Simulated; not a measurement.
# The self-interstitial Cs_i (4-fold void) in CsBr (Pm-3m) at charge +1, part 2 of 3

How does the lattice of CsBr (Pm-3m) respond to Cs_i (4-fold void) at charge +1, and which states lie at the filling edge? The model is a cell of 54 host atoms with 1 Cs put in.

Plane-wave PAW DFT, PBEsol and r2SCAN; relaxation and single points of a defect supercell at fixed charge in a uniform background.

So far: The structure; Geometry, PBEsol.

**3. Single point on the relaxed structure**

Level of this step: plane-wave PAW DFT, PBEsol; single point of a charged defect supercell on the structure relaxed with PBEsol; PAW set soft_1.

The relaxed structure is kept and the sampling changed to a 2×2×2 shifted mesh. This run also reports how far each state near the gap is spread.

The sampling is now a 2×2×2 shifted mesh.

qp1.point/input.yaml

```yaml
crystal:
  checkpoint: "../qp1.relax.run"
  host: checkpoint
total_charge: 1
basis:
  ecutwfc: 420
  xc_grid: 2
hamiltonian:
  xc: pbesol
  pseudopotentials: { kind: paw, paw: { folder: soft_1 }, xc_functional: pbe }
kpoints:
  mp_grid: { grid: [2, 2, 2], shift: [0.5, 0.5, 0.5] }
scf:
  occupations: { method: fermi_dirac, width: 0.01 }
  max_iter: 100
output:
  forces: true
  eigenvalues: true
  charged_corrections:
    epsilon: 2.98
    static_epsilon: 12.13
    defect_position: [0.666667, 0.166667, 0.75]
  eigenstates: { localisation: true }
  populations: true
  band_densities: [{ bands: [v1, v1] }, { bands: [c1, c1] }]
  write_density: true
  write_potential: true
  volumetric_format: npy
checkpoint:
  read: "../qp1.relax.run"
  write: "../qp1.point.run"
  compress: false
  write_wavefunctions: false
  write_every: 100000
```

The run is started by

```sh
dft run input.yaml --threads 4 --pin off --max-ram 15073MiB --backend cpu --events-out ev --progress --plain --runs-dir out
```

Numbers of over 12 decimals in the logs are rounded to 6 here.

The log of the run:

```text
[...]
crystal.checkpoint: the structure is that of <dir>, a `relax` run, at its step 15: its result, under pbesol at a charge of 1 e; 55 atoms read, 0 with a starting moment; crystal.structure_sha256 for this input is
[...]
Crystal: 55 atoms, lattice volume = 2061.928 Å³
Basis set: ecut = 420 eV, 40339 PW (Γ), exchange–correlation on 180×180×180 points (8 copies of the dense FFT grid, shifted against one another)
Bands: 275, of which v1, the nominal top of the filled ones, is band 220 counted from 1 (219 counted from 0)
Symmetry: 1 space group operations
[...]
k-points: 4 of 8 (time reversal used)
[...]
Stability of the state it starts from, as read at its close in the unpolarized treatment: not read negative (Ritz values of 1 − χ₀K, real part plus size of imaginary part, from 1.0 to 2.2, by its mixing steps under no symmetry)
[...]
iter 1 solved again at ethr=1.08e-7 eV; its pass at ethr=3.10e-3 eV (dr2=4.75e-4 eV) is discarded
[...]
SCF iter   3: F=-230392.078052 eV  HF=-230392.078052 eV  |F-HF|=1.43e-9  |Δ(HF+E_count)|=   6.85e-8  Δρ=4.55e-7  dr2=5.22e-9  ethr=2.27e-11  ⟨swp⟩=13.5  Hψ=8194  notcnv=0
SCF 1 converged in 3 iterations: F = -230392.078052 eV  dr2 = 5.22e-9
[...]
SCF converged after 3 iterations
Free energy (F): -230392.078052 eV
[...]
Internal energy: -230392.078052 eV  (E = F + TS)
E sigma→0 (E₀):  -230392.078052 eV
Fermi energy:    6.007166 eV
[...]
--- Forces (eV/Å), atoms counted from 1 ---
  atom   1  Cs    -0.00050209     0.00028612    -0.00093769
  atom   2  Br    -0.00002116     0.00029919    -0.00053138
  [... 19 atoms left out ...]
  atom  22  Br    -0.00007685    -0.00029744    -0.00167509
  [... 1 atom left out ...]
  atom  24  Br     0.00181446    -0.00004820    -0.00155831
  [... 12 atoms left out ...]
  atom  37  Cs     0.00015439    -0.00045606     0.00091334
  [... 2 atoms left out ...]
  atom  40  Br     0.00028418    -0.00009811    -0.00143149
  atom  41  Cs     0.00107780     0.00325524     0.00221800
  atom  42  Br    -0.00025320     0.00085724    -0.00029219
  atom  43  Cs    -0.00012965     0.00085097     0.00028641
  [... 3 atoms left out ...]
  atom  47  Cs    -0.00023838    -0.00050682     0.00187344
  [... 6 atoms left out ...]
  atom  54  Br     0.00125285    -0.00220076     0.00088879
  atom  55  Cs    -0.00077195     0.00025215    -0.00255806
  max |Σ_I F_I| component: 8.34e-6 eV/Å
--- Charged-cell corrections in eV (Makov–Payne, q = +1.000 e, ε = 2.980 of the electrons, 12.130 with the ions) ---
[...]
E_corr1          = +0.538583  (monopole, q²α_M/2εL)
  F Makov-Payne    = n/a  (the rows are of the electrons' constant alone; dft place-levels tells what screens the charge)
[...]
--- Band table (eV) ---
[...]
[... further k-points left out ...]
--- Löwdin populations: 55 sites ---
  site symbol       q [e]
     0     Cs      8.2419
     1     Br      7.6624
  [... 19 atoms left out ...]
    21     Br      7.6542
  [... 1 atom left out ...]
    23     Br      7.6608
  [... 12 atoms left out ...]
    36     Cs      8.2246
  [... 2 atoms left out ...]
    39     Br      7.6542
    40     Cs      8.2073
    41     Br      7.6608
    42     Cs      8.2438
  [... 3 atoms left out ...]
    46     Cs      8.2245
  [... 6 atoms left out ...]
    53     Br      7.6542
    54     Cs      8.2071
  spilling = 0.005814 (of n_electrons = 440.000000)
--- Band densities, each state counted as filled ---
  window                                       electrons  max residual (eV)  cut levels
  bands: [v1, v1]                               2.000000             3.2e-9           0
  bands: [c1, c1]                               2.000000             2.8e-4           0
```

The job ended after 2.6 min (4 threads of Arm Neoverse V2, shared host; peak memory 8.9 GiB).

Under PBEsol at a 2×2×2 shifted mesh the largest force component on this structure is 0.00 eV/Å.

States next to the filling edge at the first k-point, on the run's own zero (eigenstates.tsv). The participation number counts the atoms that a state is spread over, of 55; bands count from 0.

```
spin  band  energy (eV)  occupation  participation  largest share on  share
both   214        3.434        2.00           15.6               Br6   0.14
both   215        3.436        2.00            9.5               Br6   0.19
both   216        3.455        2.00           16.2              Br16   0.12
both   217        3.467        2.00           13.4              Br16   0.15
both   218        3.546        2.00            6.2              Br16   0.32
both   219        3.570        2.00            5.2               Br6   0.35
both   220        8.440        0.00           51.8              Br22   0.03
both   221        8.518        0.00           35.4              Cs55   0.07
both   222        8.658        0.00           46.3              Cs45   0.03
both   223        8.696        0.00           14.9              Cs55   0.10
both   224        8.718        0.00           14.9              Cs55   0.16
```

Under PBEsol at the first k-point of a 2×2×2 shifted mesh, the highest filled state is spread over 5 of 55 atoms, and the lowest empty one, 4.87 eV above it, is spread over 52 of 55 atoms.

Valence electrons by atom (Löwdin), nearest atoms first, with the excess over far atoms of the same element, which can also hold differences between inequivalent host sites (the log counts sites from 0):

```
atom  distance from the centre (Å)  electrons  excess
Cs55                          0.96      8.207  -0.033
Cs47                          2.66      8.225  -0.016
Br42                          2.88      7.661  -0.001
Br24                          2.89      7.661  -0.001
Br40                          3.55      7.654  -0.008
Br22                          3.55      7.654  -0.008
Cs41                          3.86      8.207  -0.033
Cs43                          4.00      8.244   0.003
```

Smooth density of the highest filled band in the bc plane at fractional x = 0.667, through the centre, with atoms of Cs within 0.45 Å of it.

Ten even steps from '0' (-0.62 × 1e-3 Å⁻³) to '9' (5.24 × 1e-3 Å⁻³), each cell a mean:
```
111111111124311111111111111111111111
111111121112211111111111111111111111
111111222211111111111111111111111111
112331112211111111111111111111111111
113796211111111111111111111111111111
231059511111111111111111111111111111
365213311111111111111111111111111111
134311111111111111111111111111111111
111111111111111111111111111111111343
211111111111111111111111111111341034
111111111111111111111111111111475211
111111111111111111111111111111146521
111111111111111111111111111111111111
111111111111111111111111111111111111
111111111111111111111111221111111111
111111111111111111111111122111111111
111111111111111111111221111111111111
111111111111111111111122111111111111
111111111111111111111111111111111111
111111111111111111111111111111111111
111111111111111111111111111111111111
111111111111122111111111111111111111
111111111111133211111111111111111111
111111111132012211111111111111111111
```
Columns run along b (12.7 Å), rows up along c (12.7 Å). Atoms in or near the plane, at fractional coordinates: Cs at (0.00, 0.02), Cs at (0.01, 0.32), Cs at (0.92, 0.58), Cs at (0.34, 0.01), Cs at (0.33, 0.34), Cs at (0.36, 0.66), Cs at (0.67, 0.00), Cs at (0.66, 0.33), Cs at (0.65, 0.67), Cs at (0.09, 0.76).

Smooth density of the lowest empty band in the bc plane at fractional x = 0.667, through the centre, with atoms of Cs within 0.45 Å of it.

Ten even steps from '0' (-0.02 × 1e-3 Å⁻³) to '9' (5.05 × 1e-3 Å⁻³), each cell a mean:
```
951268885214541023331045353023442038
112589998531111123321002210123332101
334678999876443333222211112333333322
332234689998765432222333444332222344
113321368998654332222333343322223343
134023247753211222222221112233333443
235442244212452012221123430123444443
322111343039524102220230492034322223
333333432038423112220156761133212432
134443332101222122221011112554232253
134432223332222222222233457874222241
344322223344443322223456789986422211
333322223333332222233445678998765443
112233333210001122333222245789987532
420134432024541023332012311478986312
663124431153053013431033351157774138
023123321045341023442121241145652056
321123321001101234443211110234442113
111222222222223333333332222333332210
222222222333444433333444433322222222
222222233333444433333343332222222222
110133433211112344433321101122222211
352035553112211234432102331013332123
173046764035012024431033144013442142
```
Columns run along b (12.7 Å), rows up along c (12.7 Å). Atoms in or near the plane, at fractional coordinates: Cs at (0.00, 0.02), Cs at (0.01, 0.32), Cs at (0.92, 0.58), Cs at (0.34, 0.01), Cs at (0.33, 0.34), Cs at (0.36, 0.66), Cs at (0.67, 0.00), Cs at (0.66, 0.33), Cs at (0.65, 0.67), Cs at (0.09, 0.76).

Valence density in the bc plane at fractional x = 0.667, through the centre, with atoms of Cs within 0.45 Å of it. It is the smooth field of the valence electrons, not physical close to the nuclei.

Ten even steps from '0' (-0.1 e/Å³) to '9' (1.1 e/Å³), each cell a mean:
```
996311111389789521112597479421112489
432111111235664211111257875211111234
111111111111111111111112221111111111
134543111111111111111111111111111111
379897411111111111111111111111111111
595049621112332111111234431111111112
488689521247998521113698984211111112
246764211379328831124960396211123332
222211111379549831114896895212479985
411111111136887421112357642113794279
311111111112222111111112111112696488
211111111111111111111111111111368874
111111111111111111111111111111122221
221111111134432111111123321111111112
764211111489996311112478974211111246
589521112793079421113794388311112498
059621112597598411113794388311112596
997311111257764211112378874211111369
432111111112211111111122221111111123
111111111111111111111111111111111111
211111111111111111111111111111111112
763211111124553211111123332111111257
697311111379898421111369986311112697
079411112596039621112595159521113793
```
Columns run along b (12.7 Å), rows up along c (12.7 Å). Atoms in or near the plane, at fractional coordinates: Cs at (0.00, 0.02), Cs at (0.01, 0.32), Cs at (0.92, 0.58), Cs at (0.34, 0.01), Cs at (0.33, 0.34), Cs at (0.36, 0.66), Cs at (0.67, 0.00), Cs at (0.66, 0.33), Cs at (0.65, 0.67), Cs at (0.09, 0.76).

**4. Single point, r2SCAN**

r2SCAN on the same structure is run to see how far the result rests on the functional, though not on the errors that semilocal functionals share; the sampling changes too, to one point at (¼, ¼, ¼), so differences hold both changes.

The sampling is now one point at (¼, ¼, ¼).

qp1.r2scan/input.yaml

```yaml
crystal:
  checkpoint: "../qp1.relax.run"
  host: checkpoint
total_charge: 1
basis:
  ecutwfc: 500
  xc_grid: 2
hamiltonian:
  xc: r2scan
  pseudopotentials: { kind: paw, paw: { folder: soft_1 } }
kpoints:
  mp_grid: { grid: [1, 1, 1], shift: [0.25, 0.25, 0.25] }
scf:
  occupations: { method: fermi_dirac, width: 0.01 }
  max_iter: 100
output:
  forces: true
  eigenvalues: true
  charged_corrections:
    epsilon: 2.98
    static_epsilon: 12.13
    defect_position: [0.666667, 0.166667, 0.75]
checkpoint:
  write: "../qp1.r2scan.run"
  compress: false
  write_wavefunctions: false
  write_every: 100000
```

The log of the run:

```text
[...]
Crystal: 55 atoms, lattice volume = 2061.928 Å³
Basis set: ecut = 500 eV, 52299 PW (Γ), exchange–correlation on 192×192×192 points (8 copies of the dense FFT grid, shifted against one another)
Bands: 275, of which v1, the nominal top of the filled ones, is band 220 counted from 1 (219 counted from 0)
Symmetry: 1 space group operations
[...]
k-points: 1
[...]
SCF iter   1: F=—  HF=-234739.789839 eV  |F-HF|=—  |Δ(HF+E_count)|=         —  Δρ=2.57e-2  dr2=2.59e1  dr2_τ=1.88e-1  ethr=3.10e-3  ⟨swp⟩=14.0  Hψ=1610  notcnv=0  defer=7
[...]
SCF iter   3: F=—  HF=-234730.406863 eV  |F-HF|=—  |Δ(HF+E_count)|=    1.54e0  Δρ=2.61e-3  dr2=2.18e-1  dr2_τ=1.42e-2  ethr=9.54e-4  ⟨swp⟩=3.0  Hψ=632  notcnv=0  defer=29
[...]
Fermi energy:    6.119620 eV
[...]
--- Forces (eV/Å), atoms counted from 1 ---
  atom   1  Cs    -0.01072634    -0.02505320    -0.00208787
  atom   2  Br     0.00050445     0.00033958    -0.00420826
  [... 19 atoms left out ...]
  atom  22  Br    -0.03859946     0.03195868    -0.03543629
  [... 1 atom left out ...]
  atom  24  Br    -0.00927468    -0.00791576    -0.01008540
  [... 12 atoms left out ...]
  atom  37  Cs     0.00007386     0.04538189    -0.04946930
  [... 2 atoms left out ...]
  atom  40  Br     0.03950094     0.03234254    -0.03496553
  atom  41  Cs     0.00124872     0.01427245     0.01264565
  atom  42  Br     0.01064602    -0.00722549    -0.00878599
  atom  43  Cs     0.00033182    -0.01826388    -0.02053928
  [... 3 atoms left out ...]
  atom  47  Cs    -0.00050959    -0.04973512     0.04838740
  [... 6 atoms left out ...]
  atom  54  Br     0.04085337    -0.03569398     0.03437784
  atom  55  Cs    -0.00093970    -0.00922763    -0.01269287
  max |Σ_I F_I| component: 1.90e-2 eV/Å
[...]
E_corr1          = +0.538583  (monopole, q²α_M/2εL)
[...]
--- Band table (eV) ---
[...]
[key lines of the parts left out:]
SCF converged after 8 iterations
Free energy (F): -234730.412891 eV
```

It took 59 s on 4 threads; peak memory 4.1 GiB.

Under r2SCAN at one point at (¼, ¼, ¼) the largest force component on this structure is 0.05 eV/Å. Filled and empty levels lie 5.52 eV apart, against 4.87 eV under PBEsol at the same k-points.

(Part 2 of 3 ends here.)

[Logs are printed without paths, hosts, clocks, repeated set-up lines and the standing remarks that a program may print on its own settings, such as how far it seeks lower states.]

[Hosts, paths, dates, database ids (printed as entryN), source tags and the programs' standing remarks are cut or masked in the printed files.]

[A defect's name tells the site on which it was built; relaxed atoms can leave that site.]

[For some hosts the program warned that the k-mesh of the response run may be too coarse for force constants and the static dielectric constant; such warnings are not shown here.]
